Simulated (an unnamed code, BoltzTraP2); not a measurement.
# MnO2: deformation potentials from strained cells

Wanted: volume and shear deformation potentials of MnO2, with elastic constants from the same runs. The cell was relaxed beforehand at this level; its volume lies 5.7 % under that of the starting entry.

Main program and level: unnamed code; DFT LDA+U, scalar-relativistic, plane waves, PAW.

**1. The structure**

The structure is trigonal, space group P-3m1 (No. 164). Conventional cell: a = 2.850 Å, b = 2.850 Å, c = 4.365 Å, α = 90.00°, β = 90.00°, γ = 120.00°. Mn has 6 O at 1.89 Å nearest. O has 3 Mn at 1.89 Å nearest. Farther neighbours and most contacts between anions are not listed.

**2. Tighter thresholds**

The runs that follow take small differences, which need a base closer to rest than an ordinary relaxation gives.

Input file input.yaml:

```yaml
crystal:
  lattice:
    - [2.8497066116, 0.0, 0.0]
    - [-1.4248533058, 2.467918319, 0.0]
    - [0.0, 0.0, 4.3653641271]
  atoms:
    - { symbol: Mn, position: [0.0, 0.0, 0.5], spin: 2.98 }
    - { symbol: O, position: [0.6666666667, 0.3333333333, 0.2858591927] }
    - { symbol: O, position: [0.3333333333, 0.6666666667, 0.7141408073] }
kpoints:
  mp_grid: { grid: [12, 12, 6] }
hamiltonian:
  xc: lda
  hubbard: { sites: [{ species: Mn, l: d, u_eff: 3.9 }] }
scf:
  occupations: { method: gaussian, width: 0.02 }
output:
  forces: true
  stress: true
  eigenvalues: true
  populations: true
magnetization:
  spin_polarized: true
relax:
  adjacent_minimum: "off"
  f_tol: 0.001
  max_steps: 60
  cell: { stress_tol: 0.01 }
```

On the command line:

```console
$ dft run input.yaml --threads 2 --pin off --max-ram 5120MiB --backend cpu --events-out ev --progress --plain --runs-dir out
```

Numbers of over 12 decimals in the logs are rounded to 6 here.

What it wrote:

```text
Mn: projections on atomic orbitals take those of the free atom [Ne] 3s2 3p6 3d5 4s2, of charge +0.00 (hamiltonian.pseudopotentials.projection_atoms); the dataset's partial waves leave at most 9.0e-7 of an orbital's norm unspanned inside its sphere
[...]
- [-5.469183225731399e-19, 0, 4.360179]
  atoms:
    - { symbol: Mn, position: [0, 0, 0.5] }
    - { symbol: O, position: [0.666667, 0.333333, 0.285632] }
    - { symbol: O, position: [0.333333, 0.666667, 0.714368] }
--- Löwdin populations: 3 sites ---
  site symbol       q [e]    m [muB]
     0     Mn     13.6107     3.1097
     1      O      6.6335    -0.0665
     2      O      6.6335    -0.0665
  spilling = 0.004529 (of n_electrons = 27.000000)
[key lines of the parts left out:]
SCF converged after 9 iterations
Magnetization: 3.0000 μB (15.0000 up, 12.0000 down)
Free energy (F): -4948.877287 eV
Fermi energy:    8.909890 eV
P = ⅓ Tr σ = -0.0038 GPa (-0.038 kbar)
```

It took 26 s on 2 threads of Arm Neoverse V2, shared host; peak memory 0.42 GiB.

The steps of the relaxation:

```tsv
step	energy less that of the first step (eV)	largest force component (eV/Å)	pressure (GPa)	volume (Å³)
1	0.0000	0.0001	-0.01	30.70
2	-0.0002	0.0003	0.01	30.68
3	-0.0002	0.0001	0.00	30.68
4*	-0.0001	0.0001	-0.01	30.68
5	-0.0002	0.0001	0.00	30.67
6*	-0.0001	0.0001	0.00	30.67
```

Relaxation steps marked * repeat the geometry before them on a plane-wave basis chosen anew for their cell, so energy and pressure can jump there.

Forces are held to the 12 operations that the run works with; a distortion that breaks them can't arise in this run.

```tsv
conventional cell, symmetrised	before	after	change
a (Å)	2.850	2.850	+0.0 %
b (Å)	2.850	2.850	+0.0 %
c (Å)	4.365	4.360	-0.1 %
volume (Å³/atom)	10.23	10.22	-0.1 %
```

The relaxed structure:

```xyz
3
Lattice="2.8499 0.0000 0.0000 -1.4249 2.4681 0.0000 0.0000 0.0000 4.3602" Properties=species:S:1:pos:R:3 pbc="T T T"
Mn    0.0000    0.0000    2.1801
O     1.4249    0.8227    1.2454
O     0.0000    1.6454    3.1148
```

Numbers from this step:

| Quantity | Value |
| --- | --- |
| free energy | -4948.8773 eV |
| magnetization | 3.000 μB |
| absolute magnetization | 3.369 μB |
| site moments | 2.713, -0.07449, -0.07449 μB |
| pressure | -0.003823 GPa |
| energy per atom | -1649.6258 eV |
| volume per atom | 10.22 Å³ |
| gap by spin | 1.737, 2.648 eV |
| VBM k | 0.08333, 0.08333, -0.5 |
| CBM k | 0, 0.3333, 0.3333 |
| gap on the ground-state mesh | 1.737 eV |
| direct gap on the ground-state mesh | 1.930 eV |

**3. Curvature at the band edges**

The curvature is taken from levels at small steps around each extremum, in 13 directions and at two step lengths.

Input file input.yaml:

```yaml
crystal:
  lattice:
    - [2.8498756713, 0.0, 0.0]
    - [-1.4249378357, 2.468064729, 0.0]
    - [0.0, 0.0, 4.3601789482]
  atoms:
    - { symbol: Mn, position: [0.0, 0.0, 0.5], spin: 2.98 }
    - { symbol: O, position: [0.6666666667, 0.3333333333, 0.2856320059] }
    - { symbol: O, position: [0.3333333333, 0.6666666667, 0.7143679941] }
kpoints:
  mp_grid: { grid: [12, 12, 6] }
hamiltonian:
  xc: lda
  hubbard: { sites: [{ species: Mn, l: d, u_eff: 3.9 }] }
scf:
  occupations: { method: gaussian, width: 0.01 }
  n_extra_bands: 9
output:
  eigenvalues: true
  populations: true
  eigenstates:
    kpoints:
      - [0.0, 0.296150691, 0.310992184]
      - [0.003628574, 0.294336404, 0.310992184]
      - [0.0, 0.299293129, 0.310992184]
      - [0.0, 0.296150691, 0.316543736]
      - [0.00256579, 0.297089835, 0.310992184]
      - [0.00256579, 0.292645757, 0.310992184]
      - [0.00256579, 0.294867796, 0.314917724]
      - [0.00256579, 0.294867796, 0.307066644]
      [... 257 more points cut here ...]
magnetization:
  spin_polarized: true
checkpoint:
  read: start.run
  write: ck
  compress: false
  write_wavefunctions: false
  write_every: 100000
```

What it wrote:

```text
[...]
Crystal: 3 atoms, lattice volume = 30.668 Å³
Basis set: ecut = 420 eV, 591 PW (Γ)
Bands: 23, of which v1, the nominal top of the filled ones, is band 14 counted from 1 (13 counted from 0)
Symmetry: 12 space group operations
[...]
k-points: 100 of 864
[...]
k-point 2 ↑: bands = [... 10 lower, 4.3140, 6.2745, 7.1804, 7.1804, 7.8505, 11.2962, 11.2962, 17.0740, ... 5 higher]
  k-point 99 ↓: bands = [... 10 lower, 6.0081, 6.0081, 10.9015, 11.4329, 11.4329, 12.7931, 12.7931, 20.9324, ... 5 higher]
Occupation matrices written to <dir>
--- Löwdin populations: 3 sites ---
  site symbol       q [e]    m [muB]
     0     Mn     13.6107     3.1097
     1      O      6.6335    -0.0665
     2      O      6.6335    -0.0665
  spilling = 0.004529 (of n_electrons = 27.000000)
[key lines of the parts left out:]
SCF converged after 2 iterations
Magnetization: 3.0000 μB (15.0000 up, 12.0000 down)
Free energy (F): -4948.877287 eV
Fermi energy:    8.909886 eV
```

It took 9.1 s on 2 threads; peak memory 0.45 GiB.

Numbers from this step:

| Item | Value |
| --- | --- |
| gap | 1.664 eV |
| least direct gap at the extrema | 1.855 eV |

Principal masses from central differences at 0.008 and 0.03 1/Å; none where several bands meet, where no mass tensor could be fitted or where the gap at the point is too small for a parabola. Band extrema:

```tsv
band	point	k1	k2	k3	valleys in the zone	degeneracy	E - E_VBM (eV)	direct gap there (eV)	m1 (m_e)	m2 (m_e)	m3 (m_e)	DOS mass of one valley (m_e)	conductivity mass (m_e)	non-parabolicity (1/eV)
conduction	(0,0.3,0.31)	0	0.2962	0.311	6	1	1.664	1.855	0.487	1.07	1.1	0.828	0.768	-
conduction	Γ-K 0.89	0.2966	0.2966	0	6	1	2.094	2.837	0.742	4.77	9.36	3.21	1.8	-
conduction	A	0	0	-0.5	1	2	2.388	2.576	-	-	-	-	-	-
valence	(0.04,0.11,0.48)	0.0392	0.1071	0.4779	12	1	0	2.564	-	-	-	-	-	-
valence	(0,0.2,0.18)	0	0.1989	0.1805	6	1	-0.0039	2.162	1.85	2.79	5.22	3	2.75	-
```

The refined gap is 1.664 eV, 73 meV under the value on the ground-state mesh, which misses an extremum.

**4. Strained cell: uniform, +0.5 %**

Uniform scaling of the cell gives the volume potentials and the stiffness against it.

The cell differs from the one that the last finished run ended in (a 2.850 → 2.864 Å, b 2.850 → 2.864 Å, c 4.360 → 4.382 Å).

Input file input.yaml:

```yaml
crystal:
  lattice:
    - [2.8641250497, 0.0, 0.0]
    - [-1.4320625248, 2.4804050526, 0.0]
    - [0.0, 0.0, 4.381979843]
  atoms:
    - { symbol: Mn, position: [0.0, 0.0, 0.5], spin: 2.98 }
    - { symbol: O, position: [0.6666666667, 0.3333333333, 0.2856320059] }
    - { symbol: O, position: [0.3333333333, 0.6666666667, 0.7143679941] }
kpoints:
  mp_grid: { grid: [9, 9, 6] }
hamiltonian:
  xc: lda
  hubbard: { sites: [{ species: Mn, l: d, u_eff: 3.9 }] }
scf:
  occupations: { method: gaussian, width: 0.01 }
  n_extra_bands: 6
output:
  forces: true
  stress: true
  eigenvalues: true
  populations: true
  eigenstates:
    kpoints:
      - [-0.296150691, 0.296150691, -0.310992184]
      - [0.0, -0.296150691, -0.310992184]
      - [-0.296150691, 0.0, 0.310992184]
      - [0.406884323, 0.296557838, 0.0]
      - [-0.296557838, -0.296557838, 0.0]
      - [-0.296557838, -0.406884323, 0.0]
      - [-0.146259684, 0.107089684, -0.477861585]
      - [-0.03917, -0.107089684, -0.477861585]
      - [-0.146259684, 0.03917, 0.477861585]
      - [-0.03917, 0.146259684, 0.477861585]
      - [-0.107089684, -0.03917, 0.477861585]
      - [0.107089684, -0.146259684, 0.477861585]
  write_potential: true
  volumetric_format: npy
magnetization:
  spin_polarized: true
relax:
  adjacent_minimum: "off"
  f_tol: 0.002
  max_steps: 30
```

What it wrote:

```text
[...]
atoms:
    - { symbol: Mn, position: [0, 0, 0.500000] }
    - { symbol: O, position: [0.666667, 0.333333, 0.288032] }
    - { symbol: O, position: [0.333333, 0.666667, 0.711968] }
--- Löwdin populations: 3 sites ---
  site symbol       q [e]    m [muB]
     0     Mn     13.6047     3.1278
     1      O      6.6365    -0.0758
     2      O      6.6365    -0.0758
  spilling = 0.004531 (of n_electrons = 27.000000)
[key lines of the parts left out:]
SCF converged after 4 iterations
Magnetization: 3.0000 μB (15.0000 up, 12.0000 down)
Free energy (F): -4948.875216 eV
Fermi energy:    8.655216 eV
P = ⅓ Tr σ = -1.5255 GPa (-15.255 kbar)
```

It took 13 s on 2 threads; peak memory 0.37 GiB.

Step by step:

```tsv
step	energy less that of the first step (eV)	largest force component (eV/Å)
1	0.0000	0.2000
2	-0.0017	0.0883
3	-0.0021	0.0007
4	-0.0021	0.0007
```

The run keeps the 12 symmetry operations that it works with, so distortions that break them were not tested.

The atoms that moved most (Å):

```tsv
atom	dx	dy	dz	length
O3	0.000	0.000	-0.011	0.011
O2	0.000	0.000	0.011	0.011
```

The relaxed structure:

```xyz
3
Lattice="2.8641 0.0000 0.0000 -1.4321 2.4804 0.0000 0.0000 0.0000 4.3820" Properties=species:S:1:pos:R:3 pbc="T T T"
Mn    0.0000    0.0000    2.1910
O     1.4321    0.8268    1.2622
O     0.0000    1.6536    3.1198
```

From the run's Fermi level; bands 1 to 27 are filled; both spin channels merged, filled and empty levels each in order. Levels at the listed points:

```tsv
k1	k2	k3	band 25 (eV)	band 26 (eV)	band 27 (eV)	band 28 (eV)	band 29 (eV)	band 30 (eV)
-0.2962	0.2962	-0.311	-1.799	-1.408	-1.024	0.7855	1.915	2.026
0	-0.2962	-0.311	-1.799	-1.408	-1.024	0.7855	1.915	2.026
-0.2962	0	0.311	-1.799	-1.408	-1.024	0.7855	1.915	2.026
0.4069	0.2966	0	-2.684	-2.2	-1.6	1.227	1.341	1.936
-0.2966	-0.2966	0	-2.684	-2.2	-1.6	1.227	1.341	1.936
-0.2966	-0.4069	0	-2.684	-2.2	-1.6	1.227	1.341	1.936
-0.1463	0.1071	-0.4779	-2.113	-1.623	-0.8583	1.748	1.81	1.886
-0.0392	-0.1071	-0.4779	-2.113	-1.623	-0.8583	1.748	1.81	1.886
-0.1463	0.0392	0.4779	-2.113	-1.623	-0.8583	1.748	1.81	1.886
-0.0392	0.1463	0.4779	-2.113	-1.623	-0.8583	1.748	1.81	1.886
-0.1071	-0.0392	0.4779	-2.113	-1.623	-0.8583	1.748	1.81	1.886
0.1071	-0.1463	0.4779	-2.113	-1.623	-0.8583	1.748	1.81	1.886
```

The pressure is -1.53 GPa.

First to last step the energy falls by 0.002 eV; the largest move, 0.011 Å, is that of O3 and 1 other atom alike.

**5. Strained cell: uniform, -0.5 %**

The same strain reversed: the difference of the two runs gives the linear term.

The cell differs from the one that the last finished run ended in (a 2.864 → 2.836 Å, b 2.864 → 2.836 Å, c 4.382 → 4.338 Å).

input.yaml: that of step 4 with these lines changed.

```diff
@@ -2,5 +2,5 @@
   lattice:
-    - [2.8641250497, 0.0, 0.0]
-    - [-1.4320625248, 2.4804050526, 0.0]
-    - [0.0, 0.0, 4.381979843]
+    - [2.835626293, 0.0, 0.0]
+    - [-1.4178131465, 2.4557244053, 0.0]
+    - [0.0, 0.0, 4.3383780535]
   atoms:
```

What it wrote:

```text
[...]
Crystal: 3 atoms, lattice volume = 30.210 Å³
Basis set: ecut = 420 eV, 591 PW (Γ)
Bands: 20, of which v1, the nominal top of the filled ones, is band 14 counted from 1 (13 counted from 0)
Symmetry: 12 space group operations
[...]
k-points: 62 of 486
[...]
atoms:
    - { symbol: Mn, position: [0, 0, 0.5] }
    - { symbol: O, position: [0.666667, 0.333333, 0.283224] }
    - { symbol: O, position: [0.333333, 0.666667, 0.716776] }
--- Löwdin populations: 3 sites ---
  site symbol       q [e]    m [muB]
     0     Mn     13.6169     3.0918
     1      O      6.6305    -0.0573
     2      O      6.6305    -0.0573
  spilling = 0.004526 (of n_electrons = 27.000000)
[key lines of the parts left out:]
SCF converged after 5 iterations
Magnetization: 3.0000 μB (15.0000 up, 12.0000 down)
Free energy (F): -4948.874932 eV
Fermi energy:    9.174948 eV
P = ⅓ Tr σ = 1.6372 GPa (16.372 kbar)
```

Wall time 13 s (2 threads); peak memory 0.37 GiB; 25 s of CPU time.

Relaxation path:

```tsv
step	energy less that of the first step (eV)	largest force component (eV/Å)
1	0.0000	0.2116
2	-0.0018	0.0955
3	-0.0022	0.0011
4	-0.0022	0.0010
```

Forces are held to the 12 operations that the run works with; a distortion that breaks them can't arise in this run.

The atoms that moved most (Å):

```tsv
atom	dx	dy	dz	length
O2	0.000	0.000	-0.010	0.010
O3	0.000	0.000	0.010	0.010
```

Final coordinates:

```cif
data_structure
_symmetry_space_group_name_H-M 'P 1'
_symmetry_Int_Tables_number 1
_cell_length_a 2.8356
_cell_length_b 2.8356
_cell_length_c 4.3384
_cell_angle_alpha 90.000
_cell_angle_beta 90.000
_cell_angle_gamma 120.000
_cell_volume 30.21
loop_
_atom_site_label
_atom_site_type_symbol
_atom_site_fract_x
_atom_site_fract_y
_atom_site_fract_z
_atom_site_occupancy
Mn1 Mn 0.00000 0.00000 0.50000 1
O2 O 0.66667 0.33333 0.28322 1
O3 O 0.33333 0.66667 0.71678 1
```

From the run's Fermi level; bands 1 to 27 are filled; both spin channels merged, filled and empty levels each in order. Levels at the listed points:

```tsv
k1	k2	k3	band 25 (eV)	band 26 (eV)	band 27 (eV)	band 28 (eV)	band 29 (eV)	band 30 (eV)
-0.2962	0.2962	-0.311	-1.862	-1.481	-1.088	0.8098	1.79	2.022
0	-0.2962	-0.311	-1.862	-1.481	-1.088	0.8098	1.79	2.022
-0.2962	0	0.311	-1.862	-1.481	-1.088	0.8098	1.79	2.022
0.4069	0.2966	0	-2.804	-2.235	-1.615	1.229	1.369	1.874
-0.2966	-0.2966	0	-2.804	-2.235	-1.615	1.229	1.369	1.874
-0.2966	-0.4069	0	-2.804	-2.235	-1.615	1.229	1.369	1.874
-0.1463	0.1071	-0.4779	-2.177	-1.671	-0.8738	1.647	1.799	1.809
-0.0392	-0.1071	-0.4779	-2.177	-1.671	-0.8738	1.647	1.799	1.809
-0.1463	0.0392	0.4779	-2.177	-1.671	-0.8738	1.647	1.799	1.809
-0.0392	0.1463	0.4779	-2.177	-1.671	-0.8738	1.647	1.799	1.809
-0.1071	-0.0392	0.4779	-2.177	-1.671	-0.8738	1.647	1.799	1.809
0.1071	-0.1463	0.4779	-2.177	-1.671	-0.8738	1.647	1.799	1.809
```

The pressure is 1.64 GPa.

**6. Strained cell: along x, +0.5 %**

A stretch along x gives the potentials and stresses for that axis.

The cell differs from the one that the last finished run ended in (a 2.836 → 2.864 Å, b 2.836 → 2.853 Å, c 4.338 → 4.360 Å).

input.yaml: that of step 5 with these lines changed.

```diff
@@ -2,5 +2,5 @@
   lattice:
-    - [2.835626293, 0.0, 0.0]
-    - [-1.4178131465, 2.4557244053, 0.0]
-    - [0.0, 0.0, 4.3383780535]
+    - [2.8641250497, 0.0, 0.0]
+    - [-1.4320625248, 2.468064729, 0.0]
+    - [0.0, 0.0, 4.3601789482]
   atoms:
```

What it wrote:

```text
[...]
Crystal: 3 atoms, lattice volume = 30.821 Å³
Basis set: ecut = 420 eV, 603 PW (Γ)
Bands: 20, of which v1, the nominal top of the filled ones, is band 14 counted from 1 (13 counted from 0)
Symmetry: 4 space group operations
[...]
k-points: 140 of 486
[...]
atoms:
    - { symbol: Mn, position: [0, 0, 0.500000] }
    - { symbol: O, position: [0.666381, 0.332762, 0.286327] }
    - { symbol: O, position: [0.333619, 0.667238, 0.713673] }
--- Löwdin populations: 3 sites ---
  site symbol       q [e]    m [muB]
     0     Mn     13.6079     3.1187
     1      O      6.6349    -0.0711
     2      O      6.6349    -0.0711
  spilling = 0.004529 (of n_electrons = 27.000000)
[key lines of the parts left out:]
SCF converged after 4 iterations
Magnetization: 3.0000 μB (15.0000 up, 12.0000 down)
Free energy (F): -4948.876503 eV
Fermi energy:    8.826224 eV
P = ⅓ Tr σ = -0.7242 GPa (-7.242 kbar)
```

Elapsed: 27 s, on 2 threads; peak memory 0.46 GiB; 52 s of CPU time.

Hardly anything moved in the relaxation; the energy changed by under 0.2 meV an atom.

From the run's Fermi level; bands 1 to 27 are filled; both spin channels merged, filled and empty levels each in order. Levels at the listed points:

```tsv
k1	k2	k3	band 25 (eV)	band 26 (eV)	band 27 (eV)	band 28 (eV)	band 29 (eV)	band 30 (eV)
-0.2962	0.2962	-0.311	-1.811	-1.426	-1.045	0.7801	1.879	2.026
0	-0.2962	-0.311	-1.819	-1.422	-1.022	0.8025	1.893	2.013
-0.2962	0	0.311	-1.811	-1.426	-1.045	0.7801	1.879	2.026
0.4069	0.2966	0	-2.711	-2.215	-1.602	1.239	1.322	1.917
-0.2966	-0.2966	0	-2.717	-2.208	-1.604	1.214	1.355	1.917
-0.2966	-0.4069	0	-2.717	-2.208	-1.604	1.214	1.355	1.917
-0.1463	0.1071	-0.4779	-2.119	-1.627	-0.8632	1.715	1.802	1.867
-0.0392	-0.1071	-0.4779	-2.145	-1.647	-0.8554	1.731	1.816	1.854
-0.1463	0.0392	0.4779	-2.119	-1.627	-0.8632	1.715	1.802	1.867
-0.0392	0.1463	0.4779	-2.145	-1.647	-0.8554	1.731	1.816	1.854
-0.1071	-0.0392	0.4779	-2.134	-1.639	-0.8594	1.716	1.808	1.867
0.1071	-0.1463	0.4779	-2.134	-1.639	-0.8594	1.716	1.808	1.867
```

**7. Strained cell: along x, -0.5 %**

The same strain reversed: the difference of the two runs gives the linear term.

The cell differs from the one that the last finished run ended in (a 2.864 → 2.836 Å, b 2.853 → 2.846 Å, γ 120.1 → 119.9°).

input.yaml: that of step 6 with these lines changed.

```diff
@@ -2,4 +2,4 @@
   lattice:
-    - [2.8641250497, 0.0, 0.0]
-    - [-1.4320625248, 2.468064729, 0.0]
+    - [2.835626293, 0.0, 0.0]
+    - [-1.4178131465, 2.468064729, 0.0]
     - [0.0, 0.0, 4.3601789482]
```

What it wrote:

```text
[...]
Crystal: 3 atoms, lattice volume = 30.515 Å³
Basis set: ecut = 420 eV, 591 PW (Γ)
Bands: 20, of which v1, the nominal top of the filled ones, is band 14 counted from 1 (13 counted from 0)
Symmetry: 4 space group operations
[...]
k-points: 140 of 486
[...]
atoms:
    - { symbol: Mn, position: [0, 0.0, 0.500000] }
    - { symbol: O, position: [0.666964, 0.333927, 0.284932] }
    - { symbol: O, position: [0.333036, 0.666073, 0.715068] }
--- Löwdin populations: 3 sites ---
  site symbol       q [e]    m [muB]
     0     Mn     13.6135     3.1008
     1      O      6.6321    -0.0619
     2      O      6.6321    -0.0619
  spilling = 0.004529 (of n_electrons = 27.000000)
[key lines of the parts left out:]
SCF converged after 4 iterations
Magnetization: 3.0000 μB (15.0000 up, 12.0000 down)
Free energy (F): -4948.876416 eV
Fermi energy:    8.990218 eV
P = ⅓ Tr σ = 0.7456 GPa (7.456 kbar)
```

Run time: 27 s. Hardware: 2 threads; peak memory 0.46 GiB; 52 s of CPU time.

No atom moved by 0.005 Å in the relaxation.

From the run's Fermi level; bands 1 to 27 are filled; both spin channels merged, filled and empty levels each in order. Levels at the listed points:

```tsv
k1	k2	k3	band 25 (eV)	band 26 (eV)	band 27 (eV)	band 28 (eV)	band 29 (eV)	band 30 (eV)
-0.2962	0.2962	-0.311	-1.836	-1.454	-1.06	0.8237	1.837	2.031
0	-0.2962	-0.311	-1.831	-1.458	-1.084	0.8016	1.821	2.044
-0.2962	0	0.311	-1.836	-1.454	-1.06	0.8237	1.837	2.031
0.4069	0.2966	0	-2.767	-2.212	-1.606	1.226	1.397	1.901
-0.2966	-0.2966	0	-2.76	-2.219	-1.603	1.249	1.366	1.902
-0.2966	-0.4069	0	-2.76	-2.219	-1.603	1.249	1.366	1.902
-0.1463	0.1071	-0.4779	-2.162	-1.658	-0.8602	1.689	1.826	1.827
-0.0392	-0.1071	-0.4779	-2.135	-1.637	-0.8678	1.673	1.812	1.841
-0.1463	0.0392	0.4779	-2.162	-1.658	-0.8602	1.689	1.826	1.827
-0.0392	0.1463	0.4779	-2.135	-1.637	-0.8678	1.673	1.812	1.841
-0.1071	-0.0392	0.4779	-2.147	-1.645	-0.8639	1.688	1.82	1.828
0.1071	-0.1463	0.4779	-2.147	-1.645	-0.8639	1.688	1.82	1.828
```

(Part 1 of 2 ends here.)

[Launcher and loader lines and one remark on files are left out of these logs.]

[Logs are printed without paths, hosts, clocks, repeated set-up lines and the standing remarks that a program may print on its own settings, such as how far it seeks lower states.]

[Hosts, paths, dates, database ids (printed as entryN), source tags and the programs' standing remarks are cut or masked in the printed files.]
